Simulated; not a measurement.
**MoSeS (2H monolayer): band gap by G0W0 on LDA**

Wanted: the fundamental gap of MoSeS (2H monolayer) with a many-body correction, and what it costs.

Calculated with an electronic-structure code; LDA, then G0W0 on it, plane waves, PAW.

**The experiments to reproduce.**

- Gap 1.755 eV: optical gap, A-exciton transition energy from PL; photoluminescence; 77 K; monolayer (exfoliated MoSe2 monolayer thermally sulfurized at 800 C) on SiO2/Si (“Lifetime of Excitons in Janus Monolayer MoSSe Prepared from Exfoliated MoSe2”, 2021, arxiv:2112.11211).

## 1. Set-up

The cell holds 3 atoms: 1 Mo, 1 S and 1 Se. Its edges and angles: a = 3.252 Å, b = 3.252 Å, c = 33.700 Å, α = 90.0°, β = 90.0°, γ = 120.0°. It derives from Mo1S1Se1. Vacuum lies along c.

The start is a generated structure, not a measured one. The Coulomb interaction is cut off across the vacuum.

## 2. Relaxation

A relaxation at this level of theory: leftover forces would pass straight into the levels.

This step: DFT, LDA, plane waves, PAW; PAW set soft_1.

Contents of input.yaml:

```yaml
crystal:
  lattice:
    - [3.2525, 0.0, 0.0]
    - [-1.62625, 2.8167476258, 0.0]
    - [0.0, 0.0, 33.7]
  atoms:
    - { symbol: Mo, position: [0.3333333333, 0.6666666667, 0.5] }
    - { symbol: S, position: [0.6666666667, 0.3333333333, 0.5480712166] }
    - { symbol: Se, position: [0.6666666667, 0.3333333333, 0.4519287834] }
  periodic: [true, true, false]
kpoints:
  mp_grid: { grid: [9, 9, 1] }
hamiltonian:
  xc: lda
  pseudopotentials: { kind: paw, paw: { folder: soft_1 }, xc_functional: pbe }
scf:
  occupations: { method: fermi_dirac, width: 0.02 }
relax:
  f_tol: 0.01
  max_steps: 100
  cell: {}
```

Command:

```bash
dft run input.yaml --threads 2 --pin off --max-ram 92160MiB --backend cuda --events-out ev --progress --plain --runs-dir out --devices 1 --max-vram 13GiB
```

Numbers of over 12 decimals in the logs are rounded to 6 here.

What it wrote:

```text
GPUs: using 1 of 1 available (devices: 1).
Engine: dft, x86_64-unknown-linux-gnu
Pseudopotentials: kind: paw
Pseudopotential: Mo, paw, valence charge 14, recommended cutoff 420 eV (normal), soft_1/Mo.paw
Pseudopotential: S, paw, valence charge 6, recommended cutoff 420 eV (normal), soft_1/S.paw
Pseudopotential: Se, paw, valence charge 16, recommended cutoff 420 eV (normal), soft_1/Se.paw
Functional definition: SPW92
  exchange = slater_x
  correlation = pw_c
device memory: the entry about to start is reckoned to put 1.7 GiB on a device that reports 43.4 GiB free (of which the cap on the GPU budget leaves the run 13.0 GiB)
GPU FFT provider: cuFFT
GPU libraries: cuBLAS 13.8.2, cuFFT 12.4.0, cuSOLVER 12.3.4
Crystal: 3 atoms, lattice volume = 308.742 Å³
Basis set: ecut = 420 eV, 6161 PW (Γ)
Bands: 22, of which v1, the nominal top of the filled ones, is band 18 counted from 1 (17 counted from 0)
Symmetry: 6 space group operations
Space group: P3m1 (ITA 156), of the structure as read, at distance tolerance 6.8e-5 Å
k-points: 12 of 81 (time reversal used)
Non-local potential: Mo, projectors of the file, l = 0: 3, l = 1: 2, l = 2: 2, l = 3: 1
Non-local potential: S, projectors of the file, l = 0: 2, l = 1: 2, l = 2: 1
Non-local potential: Se, projectors of the file, l = 0: 2, l = 1: 2, l = 2: 3, l = 3: 1
PAW form: soft (Blöchl's): semilocal exchange-correlation on the pseudo side does not see the compensation charge
PAW frozen core: Mo, regenerated for the run's functional, and the local potential with it (the file was generated under x = pbe(κ = 0.804, μ = 0.219515), c = pbe(β = 0.066725))
PAW frozen core: S, regenerated for the run's functional, and the local potential with it (the file was generated under x = pbe(κ = 0.804, μ = 0.219515), c = pbe(β = 0.066725))
PAW frozen core: Se, regenerated for the run's functional, and the local potential with it (the file was generated under x = pbe(κ = 0.804, μ = 0.219515), c = pbe(β = 0.066725))
PAW one-centre angular grid: Mo, 590 points (default); XC on 64 Gauss nodes
PAW one-centre angular grid: S, 110 points (default); XC on 64 Gauss nodes
PAW one-centre angular grid: Se, 590 points (default); XC on 64 Gauss nodes
Initial density: superposition of atomic densities (neutral atoms: chi_scale 0, normalization atom)
Initial wavefunctions: pseudopotential atomic-orbital guess
GPU buffer pool allocated for 138240 grid points (all kernels)
GPU transforms: local potential and band sums: pruned to the plane-wave sphere, on 24×24×225
Functional: x = slater, c = lda
SCF iter   1: F=—  HF=-11099.313824 eV  |F-HF|=—  |Δ(HF+E_count)|=         —  Δρ=3.47e-2  dr2=5.84e0  ethr=3.10e-3  ⟨swp⟩=17.8  Hψ=2447  notcnv=0
preconditioner: auto → Resta (q_TF=auto, 1.907 Å⁻¹)  ε∞=2.1  [insulator: Δε(μ)=1.735 eV  Ē_g=8.546 eV  σ=0.020 eV  W_gap=1.00  n_scr=20 (ndim 8)  ℏωp=9.0 eV  f_vac=0.784  D(μ)=0.00/eV (n_scr^D=0)  ε∞_Penn≈2.1  vacuum switching on, ρ_ref=5.3e-3 e/Å³]
SCF iter   2: F=—  HF=-11099.105326 eV  |F-HF|=—  |Δ(HF+E_count)|=   2.08e-1  Δρ=3.10e-2  dr2=9.86e0  ethr=3.10e-3  ⟨swp⟩=4.6  Hψ=857  notcnv=0
SCF iter   3: F=—  HF=-11098.048789 eV  |F-HF|=—  |Δ(HF+E_count)|=    1.06e0  Δρ=1.07e-2  dr2=5.33e-1  ethr=3.10e-3  ⟨swp⟩=4.2  Hψ=709  notcnv=0
SCF iter   4: F=—  HF=-11097.994764 eV  |F-HF|=—  |Δ(HF+E_count)|=   5.40e-2  Δρ=5.20e-3  dr2=5.22e-1  ethr=1.48e-3  ⟨swp⟩=4.2  Hψ=593  notcnv=0
SCF iter   5: F=—  HF=-11097.945748 eV  |F-HF|=—  |Δ(HF+E_count)|=   4.90e-2  Δρ=2.15e-3  dr2=1.08e-2  ethr=1.45e-3  ⟨swp⟩=2.6  Hψ=365  notcnv=0
SCF iter   6: F=—  HF=-11097.946336 eV  |F-HF|=—  |Δ(HF+E_count)|=   5.87e-4  Δρ=8.28e-4  dr2=4.65e-3  ethr=3.01e-5  ⟨swp⟩=3.7  Hψ=697  notcnv=0
SCF iter   7: F=—  HF=-11097.945675 eV  |F-HF|=—  |Δ(HF+E_count)|=   6.60e-4  Δρ=3.54e-4  dr2=5.95e-4  ethr=1.29e-5  ⟨swp⟩=3.4  Hψ=615  notcnv=0
SCF iter   8: F=—  HF=-11097.945600 eV  |F-HF|=—  |Δ(HF+E_count)|=   7.52e-5  Δρ=1.27e-4  dr2=5.52e-5  ethr=1.65e-6  ⟨swp⟩=4.0  Hψ=593  notcnv=0
SCF iter   9: F=—  HF=-11097.945660 eV  |F-HF|=—  |Δ(HF+E_count)|=   5.99e-5  Δρ=3.69e-5  dr2=5.57e-6  ethr=1.53e-7  ⟨swp⟩=3.3  Hψ=466  notcnv=0
SCF iter  10: F=-11097.945659 eV  HF=-11097.945659 eV  |F-HF|=5.31e-8  |Δ(HF+E_count)|=   9.22e-7  Δρ=4.36e-6  dr2=6.05e-8  ethr=2.78e-10  ⟨swp⟩=7.1  Hψ=1724  notcnv=0
SCF 1 converged in 10 iterations: F = -11097.945659 eV  dr2 = 6.05e-8
  greatest PAW one-centre occupation: 1.000 electrons in one spin orbital (limit 2), on the Se atom at site 2 (counted from 0), in its partial waves of l = 2
relax step   1: F+E_penalty+E_count = -11097.94565923 eV  Δ(F+E_penalty+E_count) = +0.000e0 eV  max|allowed force component| = 2.282e0 eV/Å  Δτ_max = 0.0000 Å  P = -4.335 N/m  Ω = 308.742 Å³  fix = [c, alpha, beta]  reactions: c +0.000 N/m  (10 SCF iters, dr2 threshold 1.00e-7 eV, accepted)
[...]
relax step   2: F+E_penalty+E_count = -11098.09265726 eV  Δ(F+E_penalty+E_count) = -1.470e-1 eV  max|allowed force component| = 1.124e0 eV/Å  Δτ_max = 0.0813 Å  P = +0.701 N/m  Ω = 295.103 Å³  energy of the carried Pulay correction = +4.633e-4 eV  fix = [c, alpha, beta]  reactions: c +0.000 N/m  (10 SCF iters, dr2 threshold 3.00e-7 eV, accepted)
[...]
relax step   3: F+E_penalty+E_count = -11098.11544538 eV  Δ(F+E_penalty+E_count) = -2.279e-2 eV  max|allowed force component| = 1.875e-1 eV/Å  Δτ_max = 0.0340 Å  P = -0.105 N/m  Ω = 294.781 Å³  energy of the carried Pulay correction = +4.745e-4 eV  fix = [c, alpha, beta]  reactions: c -0.000 N/m  (8 SCF iters, dr2 threshold 3.00e-7 eV, accepted)
[...]
relax step   4: F+E_penalty+E_count = -11098.11639488 eV  Δ(F+E_penalty+E_count) = -9.495e-4 eV  max|allowed force component| = 8.353e-2 eV/Å  Δτ_max = 0.0107 Å  P = +0.205 N/m  Ω = 295.039 Å³  energy of the carried Pulay correction = +4.655e-4 eV  fix = [c, alpha, beta]  reactions: c +0.000 N/m  (8 SCF iters, dr2 threshold 3.00e-7 eV, accepted)
[...]
relax step   5: F+E_penalty+E_count = -11098.11662856 eV  Δ(F+E_penalty+E_count) = -2.337e-4 eV  max|allowed force component| = 1.449e-3 eV/Å  Δτ_max = 0.0029 Å  P = +0.002 N/m  Ω = 295.365 Å³  energy of the carried Pulay correction = +4.542e-4 eV  fix = [c, alpha, beta]  reactions: c +0.000 N/m  (6 SCF iters, dr2 threshold 3.00e-7 eV, accepted)
[...]
relax step   6: F+E_penalty+E_count = -11098.11618809 eV  Δ(F+E_penalty+E_count) = +4.405e-4 eV  max|allowed force component| = 1.475e-3 eV/Å  Δτ_max = 0.0000 Å  P = +0.001 N/m  Ω = 295.365 Å³  fix = [c, alpha, beta]  reactions: c +0.000 N/m  stress off target by 1.40e-3 N/m on what of the cell is left free  SCF on the basis re-selected at this cell (its energy is not comparable with the rows above)  (9 SCF iters)
basis re-selected at this cell: Δ(F+E_penalty+E_count) = +4.405e-4 eV, ΔP = -0.000 N/m vs the last step (what re-selecting the basis moved, of the pressure what is left beyond the Pulay correction that the steps carried, after the strain that the cell walked since its last selection, with what the two solves' SCF thresholds leave and, on support functions, any second-order correction that the steps lacked; it is no m [...]
SCF converged after 9 iterations
Free energy (F): -11098.116188 eV
Harris-Foulkes:  -11098.116188 eV  (|F-HF|=8.00e-11)
Internal energy: -11098.116188 eV  (E = F + TS)
E sigma→0 (E₀):  -11098.116188 eV
Fermi energy:    -5.008495 eV
--- Per-component energies (eV) ---
  E_band       = -1106.864572
  E_kinetic    = 642.975718
  E_local      = -96607.451567  (includes V_loc(G=0)·N_el)
  E_nonlocal   = -161.335174
  E_hartree    = 47890.589774
  E_xc         = -349.519088
  E_vxc        = -394.608810  (∫ρ·V_xc dr)
  E_paw        = -5722.575535  (= ΣΔE_a)
  E_vpaw       = -367.623978  (= ΣTr[D̂ρ^β])
  E_aug_tail   = -0.000323  (compensation charges beyond the density's cutoff)
  E_ewald      = 43206.356633
  E_core_change = 2.843373  (= ΣΔE_core)
  E_smearing   = -0.000000  (= −TS)
  E_closure    = 0.000000  (closes the sum)
  Σ components = -11098.116188   (vs F -11098.116188, Δ=0.00e0)
--- Forces (eV/Å), atoms counted from 1 ---
  atom   1  Mo     0.00000000    -0.00000000     0.00184606
  atom   2  S      0.00000000     0.00000000    -0.00037436
  atom   3  Se     0.00000000     0.00000000    -0.00035768
  max |Σ_I F_I| component: 1.11e-3 eV/Å
--- 2D stress c σ (N/m, compression-positive) ---
        0.001403       0.000000       0.000000
       -0.000000       0.001403       0.000000
        0.000000       0.000000       0.000000
  P = ½ c Tr σ = 0.0014 N/m
--- Band table (eV; the first three rows and the last of 12) ---
  k-point 0: bands = [... 14 lower, -7.9103, -7.0342, -7.0342, -5.9818, -2.8567, -2.8567, -2.4849, -2.4849]
  k-point 1: bands = [... 14 lower, -8.2138, -7.2723, -6.9343, -6.0281, -3.2392, -3.0865, -2.7989, -2.5055]
  k-point 2: bands = [... 14 lower, -8.1837, -7.3732, -7.1870, -6.4318, -3.8822, -3.2583, -3.0309, -1.9944]
  k-point 11: bands = [... 14 lower, -9.3457, -8.8652, -8.0124, -5.8843, -4.1289, -3.0266, -2.3165, -0.8974]
--- Relaxed structure (5 steps of the walk, 5 accepted, 1 SCFs on fresh bases) ---
  F+E_penalty+E_count = -11098.11618809 eV   max|allowed force component| = 1.475e-3 eV/Å   (the final SCF, on the basis selected at the relaxed cell)
  cell:  # Å, volume = 295.3651 Å³
    - [3.181261, 0, 0]
    - [-1.590631, 2.755053, 0]
    - [0, 0, 33.7]
  atoms:
    - { symbol: Mo, position: [0.333333, 0.666667, 0.501693] }
    - { symbol: S, position: [0.666667, 0.333333, 0.546763] }
    - { symbol: Se, position: [0.666667, 0.333333, 0.451544] }
```

Wall time 18 s (1 × NVIDIA H100 80GB HBM3 (shared by 6 runs) with 2 threads of AMD EPYC 7R13 (Zen 3), shared host); peak memory 0.99 GiB; 18 s of CPU time.

Step by step:

```csv
step,energy less that of the first step (eV),largest force component (eV/Å),volume (Å³)
1,0.0000,2.2820,308.74
2,-0.1470,1.1240,295.10
3,-0.1698,0.1875,294.78
4,-0.1707,0.0835,295.04
5,-0.1710,0.0014,295.37
6*,-0.1705,0.0015,295.37
```

Relaxation steps marked * repeat the geometry before them on a plane-wave basis chosen anew for their cell, so energy and pressure can jump there.

The run keeps the 6 symmetry operations that it works with, so distortions that break them were not tested.

```csv
cell as run,before,after,change
a (Å),3.252,3.181,-2.2 %
b (Å),3.252,3.181,-2.2 %
```

The atoms that moved most (Å, along periodic axes as changes of fractional coordinates times the final cell, across vacuum about the mean position):

```
atom     dx     dy      dz  length
 Mo1  0.000  0.000   0.057   0.057
  S2  0.000  0.000  -0.044   0.044
 Se3  0.000  0.000  -0.013   0.013
```

Final coordinates:

```
Mo S Se
1.0
     3.18126    0.00000    0.00000
    -1.59063    2.75505    0.00000
     0.00000    0.00000   33.70000
Mo S Se
1 1 1
Direct
  0.33333 0.66667 0.50169
  0.66667 0.33333 0.54676
  0.66667 0.33333 0.45154
```

## 3. The LDA band structure

The cheap functional maps the bands first; the places of the edges decide which points the dearer methods must see.

The cell differs from the one that the last finished run ended in (c 33.700 → 29.600 Å).

Contents of input.yaml:

```yaml
crystal:
  lattice:
    - [3.1812611196, 0.0, 0.0]
    - [-1.5906305598, 2.7550529456, 0.0]
    - [0.0, 0.0, 29.6]
  atoms:
    - { symbol: Mo, position: [0.3333333333, 0.6666666667, 0.502891074] }
    - { symbol: S, position: [0.6666666667, 0.3333333333, 0.5542045158] }
    - { symbol: Se, position: [0.6666666667, 0.3333333333, 0.4457954842] }
  periodic: [true, true, false]
kpoints:
  mp_grid: { grid: [9, 9, 1] }
  band_path:
    path:
      - [0, 0, 0]
      - [0.5, 0, 0]
      - [0.3333333333333, 0.3333333333333, 0]
      - [0, 0, 0]
    npoints: 10
hamiltonian:
  xc: lda
  pseudopotentials: { kind: paw, paw: { folder: soft_1 }, xc_functional: pbe }
scf:
  occupations: { method: fermi_dirac, width: 0.02 }
  n_extra_bands: 5
output:
  eigenvalues: true
  forces: true
  stress: true
  write_density: true
  write_potential: true
  elf: true
  volumetric_format: npy
```

What it wrote:

```text
[...]
GPUs: using 1 of 1 available (devices: 1).
[...]
GPU FFT provider: cuFFT
GPU libraries: cuBLAS 13.8.2, cuFFT 12.4.0, cuSOLVER 12.3.4
Crystal: 3 atoms, lattice volume = 259.430 Å³
Basis set: ecut = 420 eV, 5079 PW (Γ)
Bands: 23, of which v1, the nominal top of the filled ones, is band 18 counted from 1 (17 counted from 0)
Symmetry: 6 space group operations
[...]
k-points: 12 of 81 (time reversal used)
[...]
GPU buffer pool allocated for 115200 grid points (all kernels)
[...]
SCF iter   1: F=—  HF=-11099.384918 eV  |F-HF|=—  |Δ(HF+E_count)|=         —  Δρ=3.61e-2  dr2=4.91e0  ethr=3.10e-3  ⟨swp⟩=18.6  Hψ=2633  notcnv=0
[...]
SCF iter  10: F=-11098.116164 eV  HF=-11098.116164 eV  |F-HF|=5.37e-9  |Δ(HF+E_count)|=   6.22e-8  Δρ=2.53e-6  dr2=3.39e-8  ethr=2.78e-10  ⟨swp⟩=25.7  Hψ=3308  notcnv=0
SCF 1 converged in 10 iterations: F = -11098.116164 eV  dr2 = 3.39e-8
[...]
NSCF: frozen V_eff on 31 k-points, pencils in batches of 32, up to order 104
WARN: The output density's exchange-correlation potential varies sharply where the density is thin. Do not read a vacuum level from v_tot or v_xc, or from such a field of the output density. On a cell that repeats whose density bears no net charge and no dipole along the vacuum's axis use v_es (v_loc + v_h of the components); under efield.dipole_correction with no amplitude use v_es + v_field, which holds any externa [...]
SCF converged after 10 iterations
Free energy (F): -11098.116164 eV
[...]
Internal energy: -11098.116164 eV  (E = F + TS)
E sigma→0 (E₀):  -11098.116164 eV
Fermi energy:    -5.008939 eV
[...]
--- Forces (eV/Å), atoms counted from 1 ---
  atom   1  Mo     0.00000000     0.00000000     0.00169653
  atom   2  S      0.00000000    -0.00000000    -0.00155483
  atom   3  Se     0.00000000    -0.00000000    -0.00011300
  max |Σ_I F_I| component: 2.87e-5 eV/Å
--- 2D stress c σ (N/m, compression-positive) ---
        0.001358      -0.000000       0.000000
        0.000000       0.001358       0.000000
        0.000000       0.000000       0.000000
  P = ½ c Tr σ = 0.0014 N/m
--- Band table (eV; the first three rows and the last of 12) ---
  k-point 0: bands = [... 14 lower, -7.9108, -7.0346, -7.0346, -5.9822, -2.8571, -2.8571, -2.4854, -2.4854, ... 1 higher]
  k-point 1: bands = [... 14 lower, -8.2142, -7.2727, -6.9348, -6.0285, -3.2396, -3.0869, -2.7993, -2.5060, ... 1 higher]
  k-point 2: bands = [... 14 lower, -8.1841, -7.3737, -7.1875, -6.4322, -3.8826, -3.2588, -3.0314, -1.9948, ... 1 higher]
  k-point 11: bands = [... 14 lower, -9.3461, -8.8656, -8.0128, -5.8848, -4.1294, -3.0270, -2.3169, -0.8978, ... 1 higher]
```

The job ended after 15 s (1 × NVIDIA H100 80GB HBM3 (shared by 6 runs) with 2 threads; peak memory 0.99 GiB).

Numbers from this step:

| Quantity | Value |
| --- | --- |
| filled bands | 18 |
| gap | 1.755 eV |
| valence top at | K |
| conduction bottom at | K |
| least direct gap | 1.755 eV |
| cell height | 29.60 Å |
| thickness between outer atoms | 3.209 Å |
| ionisation potential (top face) | 6.249 eV |
| electron affinity (top face) | 4.494 eV |

The gap is direct, at (0.333, 0.333, 0.000).

The electronic bands at the labelled points (eV, zero at the top of the highest nominally filled band):

| point | band 15 | band 16 | band 17 | band 18 | band 19 | band 20 | band 21 | band 22 |
| --- | --- | --- | --- | --- | --- | --- | --- | --- |
| Γ | -2.03 | -1.15 | -1.15 | -0.10 | 3.03 | 3.03 | 3.40 | 3.40 |
| halfway | -2.39 | -1.42 | -1.39 | -0.69 | 1.98 | 2.52 | 2.98 | 4.01 |
| M | -3.02 | -1.93 | -0.63 | -0.62 | 2.30 | 2.70 | 3.83 | 4.45 |
| halfway | -3.14 | -2.30 | -1.90 | -0.23 | 2.17 | 3.02 | 3.44 | 4.40 |
| K | -3.46 | -2.98 | -2.13 | 0.00 | 1.76 | 2.86 | 3.57 | 4.99 |
| halfway | -3.13 | -1.78 | -1.13 | -0.58 | 1.76 | 2.48 | 2.75 | 4.29 |
| Γ | -2.03 | -1.15 | -1.15 | -0.10 | 3.03 | 3.03 | 3.40 | 3.40 |

ELF in the ca plane at fractional y = 0.333, with atoms of S and Se within 0.2 Å of it. It is the smooth field of the valence electrons, not physical close to the nuclei.

Ten even steps from '0' (0.00) to '9' (0.93), each cell a mean:
```
00000000013688877742137888986310000000000000
00000000136899744763257537998631000000000000
00000000136899512663257204999631000000000000
00000000135899745762258647998520000000000000
00000000012578877742236888875210000000000000
00000000000123455322322454321000000000000000
00000000000001122113421121000000000000000000
00000000000134565422223565431000000000000000
```
Columns run along c (16.0 Å, from fractional 0.26 to 0.80 of the cell), rows up along a (3.2 Å). Atoms in or near the plane, at fractional coordinates: S at (0.55, 0.67), Se at (0.45, 0.67).

Valence density in the ca plane at fractional y = 0.333, with atoms of S and Se within 0.2 Å of it. It is the smooth field of the valence electrons, not physical close to the nuclei.

Ten steps, logarithmic in the rise over the least value, from '0' (0 e/Å³) to '9' (44 e/Å³), each cell a mean:
```
00000000000001222111111222100000000000000000
00000000000012576211112222210000000000000000
00000000000012798311012212210000000000000000
00000000000012465211112222210000000000000000
00000000000001122111111221100000000000000000
00000000000000011111211110000000000000000000
00000000000000000012211000000000000000000000
00000000000000011111111110000000000000000000
```
Columns run along c (16.0 Å, from fractional 0.26 to 0.80 of the cell), rows up along a (3.2 Å). Atoms in or near the plane, at fractional coordinates: S at (0.55, 0.67), Se at (0.45, 0.67).

[end of part 1 of 2]

[Paths, hosts, dates, memory and timing lines, banners, echoed tables and standing remarks are left out of the program output.]

[Logs are printed without paths, hosts, clocks, repeated set-up lines and the standing remarks that a program may print on its own settings, such as how far it seeks lower states.]

[Runs of the session that timed out or met a known fault of the program may be left out.]

[Cells called generated may have been cut or substituted from an entry of the Crystallography Open Database or the Materials Project.]

[Hosts, paths, dates, database ids (printed as entryN), source tags and the programs' standing remarks are cut or masked in the printed files.]
